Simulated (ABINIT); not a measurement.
# Optical response of BeS

Wanted: where BeS starts to absorb, how strongly, and its refractive index. The cell comes from an older database entry, whose edges can differ from later determinations, mostly by under a per cent.

Main program and level: ABINIT 10.8.3; DFT, PBE, plane waves with norm-conserving potentials (PseudoDojo 0.4.1), scalar-relativistic, independent-particle linear optical response without local fields.

The database entry behind the starting cell differs from later determinations by our own check (0.1 to 0.3 % short, probably kX units), so it need not match the best structure at ambient conditions.

## Step 1: The structure

Symmetry: F-43m, No. 216, cubic system. The conventional cell has a = 4.850 Å, b = 4.850 Å, c = 4.850 Å, α = 90.00°, β = 90.00°, γ = 90.00°. Nearest to S lie 4 Be at 2.10 Å. Be has 4 S at 2.10 Å nearest. Farther neighbours and most contacts between anions are not listed.

Structure file:

```cif
data_structure
_symmetry_space_group_name_H-M 'F-43m'
_symmetry_Int_Tables_number 216
_cell_length_a 4.8500
_cell_length_b 4.8500
_cell_length_c 4.8500
_cell_angle_alpha 90.000
_cell_angle_beta 90.000
_cell_angle_gamma 90.000
_cell_volume 114.08
loop_
_atom_site_label
_atom_site_type_symbol
_atom_site_symmetry_multiplicity
_atom_site_Wyckoff_symbol
_atom_site_fract_x
_atom_site_fract_y
_atom_site_fract_z
_atom_site_occupancy
S1 S 4 c 0.25000 0.25000 0.25000 1
Be1 Be 4 a 0.00000 0.00000 0.00000 1
```

## Step 2: Ground state, bands and velocity matrix elements

The self-consistent density comes first; it also tells whether there is a gap, which decides the occupations and the need for a Drude term.

This step: DFT, PBE, plane waves with norm-conserving potentials (PseudoDojo 0.4.1), scalar-relativistic, ground state, bands at fixed density and velocity matrix elements (ABINIT 10.8.3).

File run.abi:

```
# ground state, bands on a dense mesh, and the derivatives d/dk of the wave functions
ndtset 3

ngkpt1 8 8 8
shiftk1 0.0 0.0 0.0
tolvrs1 1.0d-12
nband1 9
prtden1 1

iscf2 -2
getden2 1
ngkpt2 12 12 12
shiftk2 0.0 0.0 0.0
kptopt2 1
nband2 20
nbdbuf2 4
tolwfr2 1.0d-14

optdriver3 8
wfk_task3 "wfk_ddk"
prtevk3 1
getwfk3 2
getden3 1
iscf3 -2
ngkpt3 12 12 12
shiftk3 0.0 0.0 0.0
kptopt3 1
nband3 20

nshiftk 1
occopt 3
tsmear 0.001837
ecut 45.0
nstep 80
iomode 3
chksymbreak 0
chkprim 0
chksymtnons 0
acell 3*1.0 Angstrom
rprim
  0.000000000000 2.425000000000 2.425000000000
  2.425000000000 0.000000000000 2.425000000000
  2.425000000000 2.425000000000 0.000000000000
natom 2
ntypat 2
znucl 16 4
typat 1 2
xred
  0.750000000000 0.750000000000 0.750000000000
  0.000000000000 0.000000000000 0.000000000000
pseudos "S.upf, Be.upf"
```

The run is started by

```bash
$ mpirun -n 4 abinit run.abi
```

Numbers of over 12 decimals in the logs are rounded to 6 here.

The program printed:

```text
DATASET    1 : space group F-4 3 m (#216); Bravais cF (face-center cubic)
 DATASET    2 : space group F-4 3 m (#216); Bravais cF (face-center cubic)
 DATASET    3 : space group F-4 3 m (#216); Bravais cF (face-center cubic)
            ngfft          40      40      40
                         0.04688    0.04688    0.04688    0.04688    0.04688    0.02344
                         0.01172    0.04688    0.04688    0.04688    0.02344    0.01172
                         0.04688    0.02344    0.00586    0.04688    0.09375    0.04688
                         0.04688    0.09375    0.04688    0.02344    0.01172
                         0.00231    0.00347    0.01389    0.01389    0.01389    0.01389
                         0.01389    0.01389    0.01389    0.01389    0.01389    0.00694
                         0.00347    0.01389    0.01389    0.01389    0.01389    0.01389
                         0.01389    0.01389    0.00694    0.00347    0.01389    0.01389
                         0.01389    0.01389    0.01389    0.00694    0.00347    0.01389
                         0.01389    0.01389    0.00694    0.00347    0.01389    0.00694
                         0.00174    0.01389    0.02778    0.02778    0.02778    0.01389
                         0.00231    0.00347    0.01389    0.01389    0.01389    0.01389
                         0.01389    0.01389    0.01389    0.01389    0.01389    0.00694
                         0.00347    0.01389    0.01389    0.01389    0.01389    0.01389
                         0.01389    0.01389    0.00694    0.00347    0.01389    0.01389
                         0.01389    0.01389    0.01389    0.00694    0.00347    0.01389
                         0.01389    0.01389    0.00694    0.00347    0.01389    0.00694
[...]
== DATASET  1 ==================================================================
 Real(R)+Recip(G) space primitive vectors, cartesian coordinates (Bohr,Bohr^-1):
 R(1)=  0.0000000  4.5825859  4.5825859  G(1)= -0.1091087  0.1091087  0.1091087
 R(2)=  4.5825859  0.0000000  4.5825859  G(2)=  0.1091087 -0.1091087  0.1091087
 R(3)=  4.5825859  4.5825859  0.0000000  G(3)=  0.1091087  0.1091087 -0.1091087
 Unit cell volume ucvol=  1.9246946E+02 bohr^3
 Angles (23,13,12)=  6.00000000E+01  6.00000000E+01  6.00000000E+01 degrees
 getcut: wavevector=  0.0000  0.0000  0.0000  ngfft=  40  40  40
     iter   Etot(hartree)      deltaE(h)  residm     vres2
 ETOT  1  -25.052168026446    -2.505E+01 7.187E-02 2.529E+01
 ETOT  2  -25.069847002221    -1.768E-02 2.391E-03 2.650E+00
 ETOT  3  -25.070120902830    -2.739E-04 1.050E-03 1.063E-01
 ETOT  4  -25.070129300413    -8.398E-06 6.180E-04 1.869E-03
 ETOT  5  -25.070129388859    -8.845E-08 2.200E-04 6.343E-05
 ETOT  6  -25.070129390805    -1.946E-09 1.297E-04 1.466E-06
 ETOT  7  -25.070129390846    -4.134E-11 4.340E-05 1.869E-08
 ETOT  8  -25.070129390846    -3.268E-13 2.494E-05 7.294E-10
 ETOT  9  -25.070129390847    -4.476E-13 8.368E-06 1.843E-11
 ETOT 10  -25.070129390846     3.908E-13 4.751E-06 1.091E-13
 At SCF step   10       vres2   =  1.09E-13 < tolvrs=  1.00E-12 =>converged.
 Cartesian components of stress tensor (hartree/bohr^3)
  sigma(1 1)= -5.80106913E-05  sigma(3 2)=  0.00000000E+00
  sigma(2 2)= -5.80106913E-05  sigma(3 1)=  0.00000000E+00
  sigma(3 3)= -5.80106913E-05  sigma(2 1)=  0.00000000E+00
 Mean square residual over all n,k,spin=   24.097E-09; max=  47.510E-07
 Fermi (or HOMO) energy (hartree) =   0.20277   Average Vxc (hartree)=  -0.36590
 Eigenvalues (hartree) for nkpt=  29  k points:
 kpt#   1, nband=  9, wtk=  0.00195, kpt=  0.0000  0.0000  0.0000 (reduced coord)
  -3.49602   -0.36261    0.14045    0.14045    0.14045    0.34861    0.34861    0.34861
   2.00000    2.00000    2.00000    2.00000    2.00000    0.00000    0.00000    0.00000
kinetic             :  1.25785664116742E+01
hartree             :  3.78844375188048E+00
xc                  : -5.64167456996390E+00
Ewald energy        : -1.51064138871186E+01
psp_core            :  6.29502088146515E-01
local_psp           : -1.39716415599669E+01
non_local_psp       : -7.34691162549802E+00
internal            : -2.50701293908463E+01
'-kT*entropy'       :  5.41617628095022E-16
total_energy        : -2.50701293908463E+01
total_energy_eV     : -6.82192974091038E+02
 Cartesian components of stress tensor (hartree/bohr^3)
  sigma(1 1)= -5.80106913E-05  sigma(3 2)=  0.00000000E+00
  sigma(2 2)= -5.80106913E-05  sigma(3 1)=  0.00000000E+00
  sigma(3 3)= -5.80106913E-05  sigma(2 1)=  0.00000000E+00
-Cartesian components of stress tensor (GPa)         [Pressure=  1.7067E+00 GPa]
== DATASET  2 ==================================================================
 Real(R)+Recip(G) space primitive vectors, cartesian coordinates (Bohr,Bohr^-1):
 R(1)=  0.0000000  4.5825859  4.5825859  G(1)= -0.1091087  0.1091087  0.1091087
 R(2)=  4.5825859  0.0000000  4.5825859  G(2)=  0.1091087 -0.1091087  0.1091087
 R(3)=  4.5825859  4.5825859  0.0000000  G(3)=  0.1091087  0.1091087 -0.1091087
 Unit cell volume ucvol=  1.9246946E+02 bohr^3
 Angles (23,13,12)=  6.00000000E+01  6.00000000E+01  6.00000000E+01 degrees
 getcut: wavevector=  0.0000  0.0000  0.0000  ngfft=  40  40  40
 Mean square residual over all n,k,spin=   45.096E-16; max=  99.936E-16
 Eigenvalues (hartree) for nkpt=  72  k points:
 kpt#   1, nband= 20, wtk=  0.00058, kpt=  0.0000  0.0000  0.0000 (reduced coord)
  -3.49602   -0.36261    0.14045    0.14045    0.14045    0.34861    0.34861    0.34861
   0.35684    0.60539    0.60539    0.68903    0.74886    0.74886    0.74886    0.93948
   1.18934    1.18934    1.18934    1.36114
== DATASET  3 ==================================================================
            ngfft          40      40      40
[...]
0.04688    0.09375    0.04688    0.02344    0.01172
[...]
0.00174    0.01389    0.02778    0.02778    0.02778    0.01389
                         0.00231    0.00347    0.01389    0.01389    0.01389    0.01389
                         0.01389    0.01389    0.01389    0.01389    0.01389    0.00694
                         0.00347    0.01389    0.01389    0.01389    0.01389    0.01389
                         0.01389    0.01389    0.00694    0.00347    0.01389    0.01389
                         0.01389    0.01389    0.01389    0.00694    0.00347    0.01389
                         0.01389    0.01389    0.00694    0.00347    0.01389    0.00694
                         0.00174    0.01389    0.02778    0.02778    0.02778    0.01389
[shortened to cell, iterations, levels, energies and stress; the echo of variables, forces, comments, warnings and credits are left out]
```

Run time: 28 s. Hardware: 4 MPI ranks of Intel Xeon at 2.70GHz, shared host; peak memory 0.11 GiB; 1.9 min of CPU time.

This step gave:

* total energy: -25.07 Ha
* gap on the k-mesh: 3.114 eV
* direct gap on the mesh: 5.664 eV

There is a gap, 3.11 eV on this mesh (points off the mesh can give less), so no carriers' term is needed.

## Step 3: Optical response

With the density converged, the vertical transitions are summed over the zone.

This step: DFT, PBE, plane waves with norm-conserving potentials (PseudoDojo 0.4.1), scalar-relativistic, independent-particle linear optical response without local fields (ABINIT 10.8.3).

File optic.abi:

```
&FILES
 ddkfile_1 = 'runo_DS3_1_EVK.nc',
 ddkfile_2 = 'runo_DS3_2_EVK.nc',
 ddkfile_3 = 'runo_DS3_3_EVK.nc',
 wfkfile = 'runo_DS2_WFK.nc'
/
&PARAMETERS
 broadening = 0.001470,
 domega = 0.0014700,
 maxomega = 0.58799,
 scissor = 0.0,
 tolerance = 0.002,
 nband_sum = 16
/
&COMPUTATIONS
 num_lin_comp = 1,
 lin_comp = 11,
 num_nonlin_comp = 0,
 num_linel_comp = 0,
 num_nonlin2_comp = 0
/
```

The run is started by

```bash
$ optic optic.abi
```

The program printed:

```text

 OPTIC has originally been developed by
 S. Sharma, J. K. Dewhurst and C. Ambrosch-Draxl, Phys. Rev. B 67, 165332 (2003), and
 S. Sharma and C. Ambrosch-Draxl, Physica Scripta T 109 (2004).

 rprimd(bohr)      =   0.00000   4.58259   4.58259
                       4.58259   0.00000   4.58259
                       4.58259   4.58259   0.00000
 natom             =       2
 nkpt,mband        =      72      20
 ecut              =  45.00000 Ha
 newocc: new Fermi energy is       0.207535 , with nelect=     10.000000, Number of bisection calls: 7
 Fermi level: 5.6473  (eV)

 fermie            =   0.20753 Ha   5.64731 eV
 Scissor shift     =   0.00000 Ha
 Tolerance on closeness to singularities     =   0.00200 Ha
 Smearing factor      =   0.00147 Ha
 Will use the antiresonant approximation (meaning that the antiresonant terms are neglected)
 Will not perform the bands decomposition
 linear coeffs to be calculated :
 11
 non-linear coeffs to be calculated :

 electronic part of electro-optic coeffs to be calculated :

 non-linear coeffs (V2) to be calculated :

 linear optic matrix elements will be printed :0
 optic : Call pmat2cart
 No scissor shift to be applied. Returning to main optic routine.
 optic : Call linopt
  linopt            1           1
 calculated the component:           1           1   of dielectric function
  with broadening:         (0.000000,1.46999999999999995E-003)
 and scissors shift:   0.000000
 energy window:   123.339475      eV   4.532642      Ha
 optic : Call nlinopt
 optic : Call linelop
 optic : Call nonlinopt

================================================================================

 Calculation completed.
-
program: optic
version: 10.8.3
start_datetime:
end_datetime:
overall_cpu_time:           0.1
overall_wall_time:           0.1
mpi_procs: 1
omp_threads: 1
...
```

Run time: 0.84 s. Hardware: 1 thread; peak memory 0.05 GiB.

This step gave:

| Property | Result |
| --- | --- |
| electronic dielectric constant ε∞, mean over x, y and z (by symmetry where fewer were run) | 5.716 |

The Im ε, E ∥ x has structure finer than the step of the table below, so its rows give means over 0.5 eV, whole bins alone (the curve runs from 0.0400 to 15.9 eV). Peaks (eV: height): 6.00: 12.0, 6.96: 28.1, 7.24: 18.3, 7.56: 21.4, 8.08: 12.7, 9.40: 8.26.

Sum at mesh points, not converged in k; values under the direct gap are tails of Lorentzian lines. Table of Im ε, E ∥ x by photon energy; means over each step:

```tsv
photon energy (eV)	Im ε, E ∥ x
0.5	0.00344
1.0	0.00709
1.5	0.0112
2.0	0.0161
2.5	0.0224
3.0	0.0309
3.5	0.0432
4.0	0.0629
4.5	0.0989
5.0	0.186
5.5	1.31
6.0	8.46
6.5	16.0
7.0	19.6
7.5	17.1
8.0	10.6
8.5	6.62
9.0	6.06
9.5	6.67
10.0	3.59
10.5	1.88
11.0	1.87
11.5	2.85
12.0	2.33
12.5	1.43
13.0	1.67
13.5	1.20
14.0	0.976
14.5	0.870
15.0	0.941
15.5	0.634
```

The reflectivity at normal incidence, E ∥ x has structure finer than the step of the table below, so its rows give means over 0.5 eV, whole bins alone (the curve runs from 0.0400 to 15.9 eV). Peaks (eV: height): 9.80: 68.6, 10.16: 73.0, 10.40: 76.8, 12.52: 71.2, 13.56: 70.9, 13.76: 70.3, 15.64: 67.6.

Sum at mesh points, not converged in k. The reflectivity at normal incidence, E ∥ x by photon energy; means over each step:

```tsv
photon energy (eV)	reflectivity at normal incidence, E ∥ x (%)
0.5	16.9
1.0	17.1
1.5	17.4
2.0	17.9
2.5	18.6
3.0	19.5
3.5	20.7
4.0	22.3
4.5	24.5
5.0	27.8
5.5	34.1
6.0	40.3
6.5	45.6
7.0	51.7
7.5	52.8
8.0	55.7
8.5	58.4
9.0	46.8
9.5	50.9
10.0	65.8
10.5	65.1
11.0	45.8
11.5	44.1
12.0	50.9
12.5	55.9
13.0	42.6
13.5	59.9
14.0	49.7
14.5	51.6
15.0	45.6
15.5	58.5
```

The loss function −Im 1/ε at q → 0, E ∥ x has structure finer than the step of the table below, so its rows give means over 0.5 eV, whole bins alone (the curve runs from 0.0400 to 15.9 eV). Peaks (eV: height): 11.16: 0.414, 13.00: 0.492, 14.08: 0.685, 14.60: 0.620, 15.04: 0.870, 15.28: 0.509, 15.84: 0.698.

Sum at mesh points, not converged in k; values under the direct gap are tails of Lorentzian lines. Loss function −Im 1/ε at q → 0, E ∥ x against energy loss; means over each step:

```tsv
energy loss (eV)	loss function −Im 1/ε at q → 0, E ∥ x
0.5	1.0e-4
1.0	2.1e-4
1.5	3.2e-4
2.0	4.3e-4
2.5	5.6e-4
3.0	7.0e-4
3.5	8.5e-4
4.0	0.00104
4.5	0.00128
5.0	0.00168
5.5	0.00508
6.0	0.0242
6.5	0.0336
7.0	0.0504
7.5	0.0567
8.0	0.0774
8.5	0.0969
9.0	0.136
9.5	0.115
10.0	0.0923
10.5	0.138
11.0	0.301
11.5	0.240
12.0	0.221
12.5	0.253
13.0	0.375
13.5	0.238
14.0	0.443
14.5	0.443
15.0	0.541
15.5	0.424
```

At chosen wavelengths:

```tsv
wavelength (nm)	n	k	R (%)	1/α
1064	2.42	0.002	17.2	49 µm
800	2.44	0.002	17.5	27 µm
450	2.55	0.005	19.0	6.9 µm
405	2.59	0.006	19.6	5.2 µm
365	2.65	0.008	20.4	3.8 µm
308	2.79	0.011	22.3	2.2 µm
248	3.22	0.028	27.7	716 nm
```

Below the direct gap, k and the depth come from the tails of the Lorentzian lines, not from transitions.

Rows near the edge hang on the gap, which this functional as a rule makes too small, and phonon-assisted absorption is left out.

## Step 4: Outcome

| Property | Result |
| --- | --- |
| electronic dielectric constant ε∞, mean over x, y and z (by symmetry where fewer were run) (independent particles) | 5.72 |

In words: At this level (PBE, independent particles) BeS has ε∞ = 5.72 and n = 2.40 at 1550 nm. On the mesh the gap is 3.11 eV and the least direct gap 5.66 eV, so on this mesh the band edges lie at different points. Excitons and phonon-assisted transitions are missing, and so are local fields; PBE gaps are as a rule too small, which pulls the onset down and ε∞ up. The sum runs over mesh points 0.19 Å⁻¹ apart with no interpolation, so peaks are partly noise of the mesh and static values carry its error.

[Logs are printed without paths, hosts, clocks, repeated set-up lines and the standing remarks that a program may print on its own settings, such as how far it seeks lower states.]

[Hosts, paths, dates, database ids (printed as entryN), source tags and the programs' standing remarks are cut or masked in the printed files.]
